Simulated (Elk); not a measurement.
# Rb2MnF4: moments or none, part 2 of 2

Wanted: the moments of Rb2MnF4 and the energy gained by spin polarisation.

Elk 11.2.3 (patched build); PBE with U = 4.00 eV on Mn d; all-electron APW+lo, Dirac cores, scalar-relativistic bands.

So far. Step 2 (Run 1 (ferro +)): After 20 cycles the largest moment stands at 4.53 μB.

## Step 3: Start 2: no spin polarisation

This run holds no moments, which gives a state to set the others against.

Contents of elk.in:

```
tasks
  0

xctype
  20

rgkmax
  7.0

nempty
  8

swidth
  0.001837

epsengy
  1e-05

maxscl
  100

lmaxi
  3

lmaxo
  10

lmaxapw
  10

sppath
  './'

avec
  -3.96842486171 3.96842486171 13.01076436805
  3.96842486171 -3.96842486171 13.01076436805
  3.96842486171 3.96842486171 -13.01076436805

atoms
  3
  'Rb.in'
  2
  0.3536892100 0.3536892100 0.0000000000   0.000000 0.000000 0.000000
  0.6463107900 0.6463107900 0.0000000000   0.000000 0.000000 0.000000
  'Mn.in'
  1
  0.0000000000 0.0000000000 0.0000000000   0.000000 0.000000 0.000000
  'F.in'
  4
  0.1527466900 0.1527466900 0.0000000000   0.000000 0.000000 0.000000
  0.8472533100 0.8472533100 0.0000000000   0.000000 0.000000 0.000000
  0.5000000000 0.0000000000 0.5000000000   0.000000 0.000000 0.000000
  0.0000000000 0.5000000000 0.5000000000   0.000000 0.000000 0.000000

ngridk
  8 8 8

dft+u
  1 1
  2 2 0.146997 0.000000
```

Command:

```sh
> OMP_NUM_THREADS=4 elk
```

Numbers of over 12 decimals in the logs are rounded to 6 here.

The program printed:

```text
Warning(init1): few empty states an atom for a second variation :    8.000000000
 they are its basis, with spin, DFT+U, afieldc (12 by default), in Hartree-Fock and RDMFT; 30 and more for pressures

--- INFO.OUT ---
┌─────────────────────────┐
│ Elk code version 11.2.3 │
└─────────────────────────┘

All units are atomic (Hartree, Bohr, etc.)

┌─────────────────────────────────────────────────┐
│ Ground-state run starting from atomic densities │
└─────────────────────────────────────────────────┘

Lattice vectors :
  -3.968424862       3.968424862       13.01076437
   3.968424862      -3.968424862       13.01076437
   3.968424862       3.968424862      -13.01076437

Species : 1 (Rb)
 parameters loaded from : Rb.in
 name : rubidium
 nuclear charge    :   -37.00000000
 electronic charge :    37.00000000
 atomic mass :    155798.2686
 muffin-tin radius :    2.600000000
 number of radial points in muffin-tin :   1193
 inner part over the whole radius :   0.9947532429E-02
 number on inner part of muffin-tin    :    847
 approximate nuclear radius :   0.7999050501E-04
 number of mesh points to nuclear radius :    413
 atomic positions (lattice), magnetic fields (Cartesian) :
  1 :   0.35368921  0.35368921  0.00000000    0.00000000  0.00000000  0.00000000
  2 :  -0.35368921 -0.35368921  0.00000000    0.00000000  0.00000000  0.00000000

Species : 2 (Mn)
 parameters loaded from : Mn.in
 name : manganese
 nuclear charge    :   -25.00000000
 electronic charge :    25.00000000
 atomic mass :    100145.9370
 muffin-tin radius :    2.137322652
 number of radial points in muffin-tin :    993
 inner part over the whole radius :   0.9983672912E-02
 number on inner part of muffin-tin    :    698
 approximate nuclear radius :   0.7074591925E-04
 number of mesh points to nuclear radius :    332
 atomic positions (lattice), magnetic fields (Cartesian) :
  1 :   0.00000000  0.00000000  0.00000000    0.00000000  0.00000000  0.00000000

Species : 3 (F)
 parameters loaded from : F.in
 name : fluorine
 nuclear charge    :   -9.000000000
 electronic charge :    9.000000000
 atomic mass :    34631.97045
 muffin-tin radius :    1.781102210
 number of radial points in muffin-tin :    593
 inner part over the whole radius :   0.9809147976E-02
 number on inner part of muffin-tin    :    408
 approximate nuclear radius :   0.5278478738E-04
 number of mesh points to nuclear radius :    176
 atomic positions (lattice), magnetic fields (Cartesian) :
  1 :   0.15274669  0.15274669  0.00000000    0.00000000  0.00000000  0.00000000
  2 :  -0.15274669 -0.15274669  0.00000000    0.00000000  0.00000000  0.00000000
  3 :   0.50000000  0.00000000  0.50000000    0.00000000  0.00000000  0.00000000
  4 :   0.00000000  0.50000000  0.50000000    0.00000000  0.00000000  0.00000000

Total number of atoms per unit cell :    7
Total muffin-tin volume :    282.8126520
 ratio of muffin-tin to unit cell volume :   0.3450640441

Spin treatment :
 spin-unpolarised

Number of Bravais lattice symmetries :   16
Number of crystal symmetries         :   16
Crystal has inversion symmetry
Real symmetric eigensolver will be used

k-point grid :      8     8     8
k-point offset :    0.000000000       0.000000000       0.000000000
k-point set is reduced with full crystal symmetry group
Total number of k-points :       59

Muffin-tin radius times maximum |G+k| :    7.000000000
 using average radius
Maximum |G+k| for APW functions       :    3.388252647
Maximum (1/2)|G+k|²                   :    5.740127999
Maximum |G| for potential and density :    12.00000000
Constant for pseudocharge density :    8
 order of it for each species :   15  15  15
 order of it for pair densities of each species (exact exchange by exxq0 0: 19) :   15  10   5
Radial integration step length :    1

G-vector grid sizes :     56    56    56
Number of G-vectors :    23861

Maximum angular momentum used for
 APW functions            :   10
 outer part of muffin-tin :   10
 inner part of muffin-tin :    3

Number of empty states         :     56
Total number of valence states :     87
Total number of core states    :     74

Third-order local-orbitals added for an l without core states : T
Total number of local-orbitals :     83

Exchange-correlation functional :     20     0     0
 Perdew-Burke-Ernzerhof, Phys. Rev. Lett. 77, 3865 (1996)
 gradient requirement :    1
 generalised gradient approximation (GGA)

DFT+U calculation
 fully localised limit (FLL)
 see Phys. Rev. B 52, R5467 (1995)
 species : 2 (Mn), l = 2, U =   0.14699700, J =   0.00000000

Smearing type :    3
 Fermi-Dirac
Smearing width :   0.1837000000E-02
Effective electronic temperature (K) :    580.0787206

Mixing type :    3
 Broyden mixing, J. Phys. A: Math. Gen. 17, L317 (1984)

Kohn-Sham potential initialised from atomic data

┌──────────────────────────────┐
│ Self-consistent loop started │
└──────────────────────────────┘

┌─────────────────┐
│ Loop number : 1 │
└─────────────────┘

Energies :
 Fermi                       :     0.19665217455980E-03
 sum of occupied eigenvalues :     -4388.0748973731
 electron kinetic            :      7708.8474905600
 core electron kinetic       :      7410.0305051066
 Coulomb                     :     -14934.773661460
 Coulomb potential           :     -11695.297316641
 nuclear-nuclear             :     -916.49531901957
 electron-nuclear            :     -16360.721368738
 Hartree                     :      2342.4430262979
 Madelung                    :     -9087.1250031391
 xc potential                :     -401.62507129206
 exchange                    :     -290.38343697857
 correlation                 :     -6.010784
 DFT+U                       :     0.241985
 electron entropic           :    -0.31557699192076E-02
 total energy                :     -7522.0815629100

Density of states at Fermi energy :    297.8668392
 (states/Hartree/unit cell)

Estimated indirect band gap :   0.4876570317E-03
 from k-point 32 to k-point 21
Estimated direct band gap   :   0.8126209880E-03
 at k-point 32

Charges :
 core                        :    74.00000000
 valence                     :    61.00000000
 interstitial                :    6.129731423
 muffin-tins (core leakage)
  species : 1 (Rb)
   atom 1                    :    35.31038332     (  0.9382772847E-04)
   atom 2                    :    35.31038332     (  0.9382772847E-04)
  species : 2 (Mn)
   atom 1                    :    22.96249724     ( -0.2179586271E-06)
  species : 3 (F)
   atom 1                    :    8.849418077     ( -0.2857354549E-06)
   atom 2                    :    8.849418077     ( -0.2857354549E-06)
   atom 3                    :    8.794084274     ( -0.2857329293E-06)
   atom 4                    :    8.794084274     ( -0.2857329293E-06)
 total in muffin-tins        :    128.8702686
 total calculated charge     :    134.9998184
 total charge                :    135.0000000
 error                       :   0.1816360860E-03

[... earlier loops left out ...]

┌──────────────────┐
│ Loop number : 19 │
└──────────────────┘

Energies :
 Fermi                       :     0.123804
 sum of occupied eigenvalues :     -4371.3574395584
 electron kinetic            :      7704.6019334962
 core electron kinetic       :      7408.8824246955
 Coulomb                     :     -14930.384227620
 Coulomb potential           :     -11691.678099573
 nuclear-nuclear             :     -916.49531901957
 electron-nuclear            :     -16355.263506834
 Hartree                     :      2341.3745982336
 Madelung                    :     -9084.5451778333
 xc potential                :     -384.28127348208
 exchange                    :     -289.75345480700
 correlation                 :     -6.009354
 DFT+U                       :     0.257923
 electron entropic           :    -0.23433246450848E-02
 total energy                :     -7521.2895234310

Density of states at Fermi energy :    225.0079797
 (states/Hartree/unit cell)

Estimated indirect band gap :   0.3958628355E-04
 from k-point 20 to k-point 4
Estimated direct band gap   :   0.5783641766E-03
 at k-point 20

Charges :
 core                        :    74.00000000
 valence                     :    61.00000000
 interstitial                :    6.540996513
 muffin-tins (core leakage)
  species : 1 (Rb)
   atom 1                    :    35.42735465     (  0.9307460964E-04)
   atom 2                    :    35.42735465     (  0.9307460964E-04)
  species : 2 (Mn)
   atom 1                    :    23.08320182     ( -0.2179580711E-06)
  species : 3 (F)
   atom 1                    :    8.618829632     ( -0.2857140853E-06)
   atom 2                    :    8.618829632     ( -0.2857140853E-06)
   atom 3                    :    8.641716553     ( -0.2857123391E-06)
   atom 4                    :    8.641716553     ( -0.2857123391E-06)
 total in muffin-tins        :    128.4590035
 total calculated charge     :    134.9998195
 total charge                :    135.0000000
 error                       :   0.1805270348E-03

┌──────────────────────────────┐
│ Self-consistent loop stopped │
└──────────────────────────────┘

Wrote STATE.OUT
```

The job ended after 7.1 min (4 threads of Arm Neoverse V1, shared host; peak memory 0.85 GiB).

Read from the output:

* density of states at the Fermi level: 8.269 states/eV/cell
* final state: non-magnetic (no spin polarisation)

It lies 4536 meV a seeded atom over the first start.

## Step 4: The states side by side

These are free energies at a smearing of 0.05 eV, so its entropy term is in the differences. They are divided by the number of seeded atoms, so that cells of unlike size compare.

Orders:

```
               start    final state  typed order kept  energy over the lowest (meV a seeded atom)  largest sphere moment (μB)  net moment (μB a primitive cell)  DOS at the Fermi level (states/eV a primitive cell)  mesh matched  CPU time (s)
             ferro +  ferromagnetic               yes                                           0                       4.529                                 5                                                    0           yes          7075
no spin polarisation   non-magnetic                 -                                        4536                           0                                 0                                                8.269           yes          1662
```

## Step 5: What came out

```yaml
lower_run: with moments
largest_site_moment: 4.53 μB
run_without_spin_seeds_over_the_lowest: 4536 meV a seeded atom
```

The crystal holds moments, up to 4.53 μB, and gains 4536 meV a seeded atom by them. Under a U a spinless open shell is left with part-filled orbitals, which the U penalises, so its energy is no clean measure of what the moments gain. No antiferromagnetic order was tried, so the session says nothing on how the moments order.

[Logs and program files are shortened in this print: banners, set-up blocks, solver, clock and traceback lines can be left out without a mark of their own.]

[Logs are printed without paths, hosts, clocks, repeated set-up lines and the standing remarks that a program may print on its own settings, such as how far it seeks lower states.]

[Hosts, paths, dates, database ids (printed as entryN), source tags and the programs' standing remarks are cut or masked in the printed files.]

[Where a cell is said to come from a database of computed structures, the database is the Materials Project.]
